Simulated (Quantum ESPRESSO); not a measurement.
# CsFe2As2: parallel and opposed starts, part 2 of 2

Wanted: the moments of CsFe2As2 and the energy of each order that was tried.

Quantum ESPRESSO 7.5; PBE; plane waves with GBRV 1.5 PBE potentials, no spin-orbit coupling.

So far, absolute magnetization (μB): step 2 (start 1: ferro ++) 2.86.

### 3. Start 2: antiferro +−

Input file pw.in:

```
&CONTROL
  calculation = 'scf'
  prefix = 'pwscf'
  outdir = './tmp'
  pseudo_dir = './pseudo'
  disk_io = 'nowf'
/
&SYSTEM
  ibrav = 0
  nat = 5
  ntyp = 4
  ecutwfc = 40
  ecutrho = 280
  nbnd = 35
  occupations = 'smearing'
  smearing = 'fd'
  degauss = 0.00734986
  nspin = 2
  starting_magnetization(1) = 0
  starting_magnetization(2) = 0.175
  starting_magnetization(3) = -0.175
  starting_magnetization(4) = 0
/
&ELECTRONS
  conv_thr = 1d-08
  electron_maxstep = 150
  mixing_beta = 0.3
/
ATOMIC_SPECIES
Cs    132.9055 cs_pbe_v1.uspp.F.UPF
Fe1    55.8450 fe_pbe_v1.5.uspp.F.UPF
Fe2    55.8450 fe_pbe_v1.5.uspp.F.UPF
As     74.9216 as_pbe_v1.uspp.F.UPF
CELL_PARAMETERS angstrom
  -1.8358357573    1.8358357573    8.0064421533
   1.8358357573   -1.8358357573    8.0064421533
   1.8358357573    1.8358357573   -8.0064421533
ATOMIC_POSITIONS crystal
Cs      0.0000000000    0.0000000000    0.0000000000
Fe1     0.7500000000    0.2500000000    0.5000000000
Fe2     0.2500000000    0.7500000000    0.5000000000
As      0.6556321200    0.6556321200    0.0000000000
As      0.3443678800    0.3443678800    0.0000000000
K_POINTS automatic
10 10 10 0 0 0
```

The run is started by

```bash
OMP_NUM_THREADS=1 mpirun -n 4 pw.x -nk 4 -in pw.in > pw.out
```

Output:

```text
[banner, memory and clock lines left out]
Program PWSCF v.7.5 starts

     Message from routine setup:
     using ibrav=0 with symmetry is DISCOURAGED, use correct ibrav instead

     bravais-lattice index     =            0
     lattice parameter (alat)  =      15.9056  a.u.
     unit-cell volume          =     728.3897 (a.u.)^3
     number of atoms/cell      =            5
     number of atomic types    =            4
     number of electrons       =        51.00
     number of Kohn-Sham states=           35
     kinetic-energy cutoff     =      40.0000  Ry
     charge density cutoff     =     280.0000  Ry
     scf convergence threshold =      1.0E-08
     mixing beta               =       0.3000
     number of iterations used =            8  plain     mixing
     Exchange-correlation= SLA  PW   PBE  PBE
                           (   1   4   3   4   0   0   0)

     celldm(1)=  15.905579  celldm(2)=   0.000000  celldm(3)=   0.000000
     celldm(4)=   0.000000  celldm(5)=   0.000000  celldm(6)=   0.000000

     crystal axes: (cart. coord. in units of alat)
               a(1) = (  -0.218114   0.218114   0.951237 )
               a(2) = (   0.218114  -0.218114   0.951237 )
               a(3) = (   0.218114   0.218114  -0.951237 )

     reciprocal axes: (cart. coord. in units 2 pi/alat)
               b(1) = ( -0.000000  2.292381  0.525631 )
               b(2) = (  2.292381 -0.000000  0.525631 )
               b(3) = (  2.292381  2.292381  0.000000 )

     PseudoPot. # 1 for Cs read from file:
     cs_pbe_v1.uspp.F.UPF
     Pseudo is Ultrasoft + core correction, Zval =  9.0

     PseudoPot. # 2 for Fe read from file:
     fe_pbe_v1.5.uspp.F.UPF
     Pseudo is Ultrasoft + core correction, Zval = 16.0

     PseudoPot. # 3 for Fe read from file:
     fe_pbe_v1.5.uspp.F.UPF
     Pseudo is Ultrasoft + core correction, Zval = 16.0

     PseudoPot. # 4 for As read from file:
     as_pbe_v1.uspp.F.UPF
     Pseudo is Ultrasoft + core correction, Zval =  5.0

     atomic species   valence    mass     pseudopotential
     Cs                9.00   132.90550     Cs( 1.00)
     Fe1              16.00    55.84500     Fe( 1.00)
     Fe2              16.00    55.84500     Fe( 1.00)
     As                5.00    74.92160     As( 1.00)

     Starting magnetic structure
     atomic species   magnetization
     Cs              0.000
     Fe1             0.175
     Fe2            -0.175
     As              0.000

      8 Sym. Ops. (no inversion) found

   Cartesian axes

     site n.     atom                  positions (alat units)
         1        Cs     tau(   1) = (   0.0000000   0.0000000   0.0000000  )
         2        Fe1    tau(   2) = (  -0.0000000   0.2181138   0.4756187  )
         3        Fe2    tau(   3) = (   0.2181138  -0.0000000   0.4756187  )
         4        As     tau(   4) = (  -0.0000000  -0.0000000   1.2473237  )
         5        As     tau(   5) = (  -0.0000000  -0.0000000   0.6551513  )

     number of k points=   102  Fermi-Dirac smearing, width (Ry)=  0.0073

     Number of k-points >= 100: set verbosity='high' to print them.

     Dense  grid:    57761 G-vectors     FFT dimensions: (  90,  90,  90)

     Smooth grid:    24777 G-vectors     FFT dimensions: (  72,  72,  72)

     Check: negative core charge=   -0.000014
     Generating pointlists ...
     new r_m :   0.1764 (alat units)  2.8053 (a.u.) for type    1
     new r_m :   0.1165 (alat units)  1.8535 (a.u.) for type    2
     new r_m :   0.1165 (alat units)  1.8535 (a.u.) for type    3
     new r_m :   0.1165 (alat units)  1.8535 (a.u.) for type    4

     Initial potential from superposition of free atoms

     starting charge      48.9601, renormalised to      51.0000
     Starting wfcs are   47 randomized atomic wfcs

     Self-consistent Calculation

     iteration #  1     ecut=    40.00 Ry     beta= 0.30
     Davidson diagonalization with overlap
     ethr =  1.00E-02,  avg # of iterations =  3.0

     total energy              =    -643.98688451 Ry
     estimated scf accuracy    <       2.20822807 Ry

     total magnetization       =    -0.00 Bohr mag/cell
     absolute magnetization    =     3.87 Bohr mag/cell

     iteration #  2     ecut=    40.00 Ry     beta= 0.30
     Davidson diagonalization with overlap
     ethr =  4.33E-03,  avg # of iterations =  3.8

     total energy              =    -643.99722816 Ry
     estimated scf accuracy    <       2.77827747 Ry

     total magnetization       =    -0.00 Bohr mag/cell
     absolute magnetization    =     5.25 Bohr mag/cell

     [... further iterations left out ...]

     iteration # 17     ecut=    40.00 Ry     beta= 0.30
     Davidson diagonalization with overlap
     ethr =  6.63E-10,  avg # of iterations =  1.9

     total energy              =    -644.39314615 Ry
     estimated scf accuracy    <       0.00000003 Ry

     total magnetization       =    -0.00 Bohr mag/cell
     absolute magnetization    =     4.11 Bohr mag/cell

     iteration # 18     ecut=    40.00 Ry     beta= 0.30
     Davidson diagonalization with overlap
     ethr =  6.70E-11,  avg # of iterations =  5.1

     Magnetic moment per site  (integrated on atomic sphere of radius R)
     atom   1 (R=0.176)  charge=  7.5500  magn=  0.0000
     atom   2 (R=0.117)  charge= 14.2286  magn=  1.8270
     atom   3 (R=0.117)  charge= 14.2286  magn= -1.8277
     atom   4 (R=0.117)  charge=  2.5630  magn=  0.0000
     atom   5 (R=0.117)  charge=  2.5630  magn=  0.0000

     End of self-consistent calculation

     Number of k-points >= 100: set verbosity='high' to print the bands.

     the Fermi energy is     9.7816 ev

!    total energy              =    -644.39314618 Ry
     estimated scf accuracy    <          8.2E-09 Ry
     smearing contrib. (-TS)   =      -0.01287953 Ry
     internal energy E=F+TS    =    -644.38026666 Ry

     The total energy is F=E-TS. E is the sum of the following terms:
     one-electron contribution =    -606.21143704 Ry
     hartree contribution      =     322.83807315 Ry
     xc contribution           =    -152.00387372 Ry
     ewald contribution        =    -209.00302905 Ry

     total magnetization       =    -0.00 Bohr mag/cell
     absolute magnetization    =     4.11 Bohr mag/cell

     convergence has been achieved in  18 iterations
```

It took 6.6 min on 4 MPI ranks of Intel Xeon 6975P-C (Granite Rapids), shared host; peak memory 1.3 GiB.

Spin moment in the atom's sphere by atom:

```tsv
atom	spin moment in the atom's sphere (μB)
Cs1	0.00
Fe2	1.83
Fe3	-1.83
As4	0.00
As5	0.00
```

Numbers from this step:

* smearing term TS: 0.1752 eV
* magnetization: 0 μB
* absolute magnetization: 4.112 μB
* final state: antiferromagnetic

Spin density in the ac plane of the conventional cell at fractional y = 0.000, with atoms of Cs and Fe and As within 0.2 Å of it.

Ten even steps from '_' (-2.6 e/Å³) to '@' (2.6 e/Å³), each cell a mean:
```
++++++++++++++++++++++++++++
++++++++++++++++++++++++++++
++++++++++++++++++++++++++++
++++++++++++++++++++++++++++
++++++++++++++++++++++++++++
++++++++++**@@@@%%**++++++++
++++++++++**##%%##++++++++++
++++++++++++++++++++++++++++
++++++++++++++++++++++++++++
++++++++++++++++++++++++++++
++++++++++++++++++++++++++++
++++++++++++++++++++++++++++
++++++++++++++++++++++++++++
++++++++++++++++++++++++++++
++++++++++++++++++++++++++++
++++++++++++++++++++++++++++
++++++++++========++++++++++
++++++====--____..======++++
++++++====--::..--======++++
++++++++++==========++++++++
++++++++++++++++++++++++++++
++++++++++++++++++++++++++++
++++++++++++++++++++++++++++
++++++++++++++++++++++++++++
```
Columns run along a (3.7 Å), rows up along c (16.0 Å), edges of the conventional cell, whose origin can differ from the input's. Atoms in or near the plane, at fractional coordinates: Cs at (0.00, 0.00), Fe at (0.50, 0.75), Fe at (0.50, 0.25), As at (0.00, 0.66), As at (0.00, 0.34).

Valence density in the ac plane of the conventional cell at fractional y = 0.000, with atoms of Cs and Fe and As within 0.2 Å of it. It is the smooth field of the valence electrons, not physical close to the nuclei.

Ten steps, logarithmic in the rise over the least value, from '0' (0 e/Å³) to '9' (18 e/Å³), each cell a mean:
```
33432100013433
32210000001123
00000000000000
00000000000000
00001233321000
11124799963111
22223689853222
32222222222322
42222100112223
22211000001122
00000000000000
00000000000000
00000000000000
11100000000011
22221000001222
42222110112213
22322233322222
22224799963222
00113689852110
00001122211000
00000000000000
00000000000000
33321000001233
33332100013433
```
Columns run along a (3.7 Å), rows up along c (16.0 Å), edges of the conventional cell, whose origin can differ from the input's. Atoms in or near the plane, at fractional coordinates: Cs at (0.00, 0.00), Fe at (0.50, 0.75), Fe at (0.50, 0.25), As at (0.00, 0.66), As at (0.00, 0.34).

### 4. Start 3: no spin polarisation

Input file pw.in:

```
&CONTROL
  calculation = 'scf'
  prefix = 'pwscf'
  outdir = './tmp'
  pseudo_dir = './pseudo'
  disk_io = 'nowf'
/
&SYSTEM
  ibrav = 0
  nat = 5
  ntyp = 3
  ecutwfc = 40
  ecutrho = 280
  nbnd = 35
  occupations = 'smearing'
  smearing = 'fd'
  degauss = 0.00734986
/
&ELECTRONS
  conv_thr = 1d-08
  electron_maxstep = 150
  mixing_beta = 0.3
/
ATOMIC_SPECIES
Cs    132.9055 cs_pbe_v1.uspp.F.UPF
Fe     55.8450 fe_pbe_v1.5.uspp.F.UPF
As     74.9216 as_pbe_v1.uspp.F.UPF
CELL_PARAMETERS angstrom
  -1.8358357573    1.8358357573    8.0064421533
   1.8358357573   -1.8358357573    8.0064421533
   1.8358357573    1.8358357573   -8.0064421533
ATOMIC_POSITIONS crystal
Cs      0.0000000000    0.0000000000    0.0000000000
Fe      0.7500000000    0.2500000000    0.5000000000
Fe      0.2500000000    0.7500000000    0.5000000000
As      0.6556321200    0.6556321200    0.0000000000
As      0.3443678800    0.3443678800    0.0000000000
K_POINTS automatic
10 10 10 0 0 0
```

Output:

```text
     [... lines left out ...]
Program PWSCF v.7.5 starts
     [... lines left out ...]
     number of atoms/cell      =            5
     [... lines left out ...]
     number of electrons       =        51.00
     number of Kohn-Sham states=           35
     kinetic-energy cutoff     =      40.0000  Ry
     charge density cutoff     =     280.0000  Ry
     scf convergence threshold =      1.0E-08
     [... lines left out ...]
     16 Sym. Ops., with inversion, found
     [... lines left out ...]
     number of k points=   102  Fermi-Dirac smearing, width (Ry)=  0.0073
     [... lines left out ...]
     iteration # 13     ecut=    40.00 Ry     beta= 0.30
     [... lines left out ...]
     the Fermi energy is     9.6673 ev
!    total energy              =    -644.38301622 Ry
     estimated scf accuracy    <          1.1E-09 Ry
     smearing contrib. (-TS)   =      -0.01294252 Ry
     [... lines left out ...]
     convergence has been achieved in  13 iterations
```

The job ended after 2.6 min (4 MPI ranks; peak memory 0.84 GiB; 11 min of CPU time).

This step gave:

- smearing term TS: 0.1761 eV
- final state: non-magnetic (no spin polarisation)

### 5. What a mistake does

One input was spoiled on purpose, to see how the program answers.

Changes to pw.in since step 4:

```diff
@@ -13,3 +13,3 @@
   ecutrho = 280
-  nbnd = 35
+  nbnd = 38
   occupations = 'smearing'
@@ -17,2 +17,6 @@
   degauss = 0.00734986
+  nspin = 2
+  starting_magnetization(1) = 0
+  starting_magnetization(2) = 0.175
+  starting_magnetization(3) = 0
 /
@@ -20,4 +24,5 @@
   conv_thr = 1d-08
-  electron_maxstep = 150
-  mixing_beta = 0.3
+  electron_maxstep = 60
+  mixing_beta = 0.9
+  mixing_ndim = 1
 /
```

Output:

```text
     [... lines left out ...]
Program PWSCF v.7.5 starts
     [... lines left out ...]
     number of atoms/cell      =            5
     [... lines left out ...]
     number of electrons       =        51.00
     number of Kohn-Sham states=           38
     kinetic-energy cutoff     =      40.0000  Ry
     charge density cutoff     =     280.0000  Ry
     scf convergence threshold =      1.0E-08
     [... lines left out ...]
     16 Sym. Ops., with inversion, found
     [... lines left out ...]
     number of k points=   102  Fermi-Dirac smearing, width (Ry)=  0.0073
     [... lines left out ...]
     iteration #  6     ecut=    40.00 Ry     beta= 0.90
     [... lines left out ...]
[key lines of the parts left out:]
total energy              =    -583.59879122 Ry
total magnetization       =    -0.03 Bohr mag/cell
```

The job ended after 4 min (4 MPI ranks; peak memory 1.4 GiB).

Residual by cycle:

cycle, log10 residual and a bar from the least value:
```
        1        1.5 
        2        3.4 ##########################
        3        2.3 ############
        4        2.7 #################
        5        3.7 ##############################
```

The run was cut off at its time limit.

After 5 cycles the residual stands at 4519.

The fault put into the input: mixing far too strong.

### 6. Ranking

An order is kept where moments of 0.15 μB or more survive with the typed signs; meshes match where a doubled cell samples the same k points as the first cell.

Orders:

```tsv
start	final state	typed order kept	energy over the lowest (meV a seeded atom)	largest site moment (μB)	net moment (μB a cell of the first run)	mesh matched	CPU time (s)
ferro ++	ferromagnetic	yes	0	1.202	2.089	yes	1467
antiferro +-	antiferromagnetic	yes	17.75	1.828	6.26e-4	yes	1594
no spin polarisation	non-magnetic	-	86.67	0	0	yes	632.2
```

### 7. What came out

| Item | Value |
| --- | --- |
| lowest state found | ferromagnetic (from ferro ++) |
| largest site moment | 1.20 μB |
| next state with moments | antiferromagnetic, 17.8 meV a seeded atom higher |
| state without moments | 86.7 meV a seeded atom higher |

In words: The smearing terms TS of the orders run from 61 to 88 meV a seeded atom, so the differences would change at a smaller width: an order with a larger TS is lowered more by the smearing. Only these 3 starts were compared; other wavevectors, canted and longer-period orders were not. Energies are free energies at an electronic temperature of 1160 K, which lowers moments and differences where the moments are itinerant.

[Logs and program files are shortened in this print: banners, set-up blocks, solver, clock and traceback lines can be left out without a mark of their own.]

[Logs are printed without paths, hosts, clocks, repeated set-up lines and the standing remarks that a program may print on its own settings, such as how far it seeks lower states.]

[Hosts, paths, dates, database ids (printed as entryN), source tags and the programs' standing remarks are cut or masked in the printed files.]

[Where a cell is said to come from a database of computed structures, the database is the Materials Project.]
